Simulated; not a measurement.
# Calculated records

**BN (F-43m): phonons and vibrational spectra**

Symmetry: F-43m, No. 216, cubic system. Conventional cell: a = 3.581 Å, b = 3.581 Å, c = 3.581 Å, α = 90.00°, β = 90.00°, γ = 90.00°. B has 4 N at 1.55 Å nearest. Nearest to N lie 4 B at 1.55 Å. Farther neighbours and most contacts between anions are not listed.

```
B N
1.0
     0.00000    1.79027    1.79027
     1.79027    0.00000    1.79027
     1.79027    1.79027    0.00000
B N
1 1
Direct
  0.00000 0.00000 0.00000
  0.75000 0.75000 0.75000
```

```
method                                                  : DFT LDA, scalar-relativistic, plane waves, PAW
program                                                 : unnamed code
settings of one run                                     : cutoff 420 eV, 12×12×12 k-mesh, 4×4×4 q-mesh, fixed occupations
cost                                                    : 3 runs, 37 s in all on 4 threads of Arm Neoverse V2, shared host (the runs of this entry)
notes                                                   : The program’s warnings: phonon interpolation lacks quadrupole term. The program warns that the interpolation holds no quadrupole term, so branches close to Γ can be off in this crystal. With the macroscopic field of the longitudinal modes the top of the zone-centre spectrum lies at 1298 cm⁻¹, against 1068 cm⁻¹ without it. These are harmonic frequencies at zero temperature: anharmonic shifts, linewidths and thermal expansion are left out.
space group (within 0.01 Å)                             : F-43m
volume per atom                                         : 5.74 Å³
gap on the k-mesh                                       : 4.39 eV
highest optical mode at the zone centre (no LO-TO term) : 1068 cm⁻¹
top of the zone-centre spectrum with the field          : 1298 cm⁻¹
lowest optical zone-centre mode                         : 1068 cm⁻¹
mean high-frequency dielectric constant                 : 4.57
mean static dielectric constant                         : 6.74
largest Born charge (third of the trace)                : 1.88 e
lowest mode on the q mesh (acoustic modes at Γ apart)   : 355 cm⁻¹
highest frequency on the path or at a solved wavevector : 1298 cm⁻¹
zero-point energy per atom                              : 161 meV
heat capacity at 300 K                                  : 7.87 J/(mol atoms K)
vibrational entropy at 300 K                            : 3.29 J/(mol atoms K)
Debye temperature (second moment)                       : 1666 K
imaginary modes on the 4×4×4 q mesh                     : none
```

The structure is a minimum as far as tested: no mode is imaginary at the 8 irreducible wavevectors of the 4×4×4 mesh, and the softest away from the acoustic zeros lies at 355 cm⁻¹. Without the field, the optical modes at Γ form one degenerate level at 1068 cm⁻¹.

[Logs are printed without paths, hosts, clocks, repeated set-up lines and the standing remarks that a program may print on its own settings, such as how far it seeks lower states.]

[Hosts, paths, dates, database ids (printed as entryN), source tags and the programs' standing remarks are cut or masked in the printed files.]
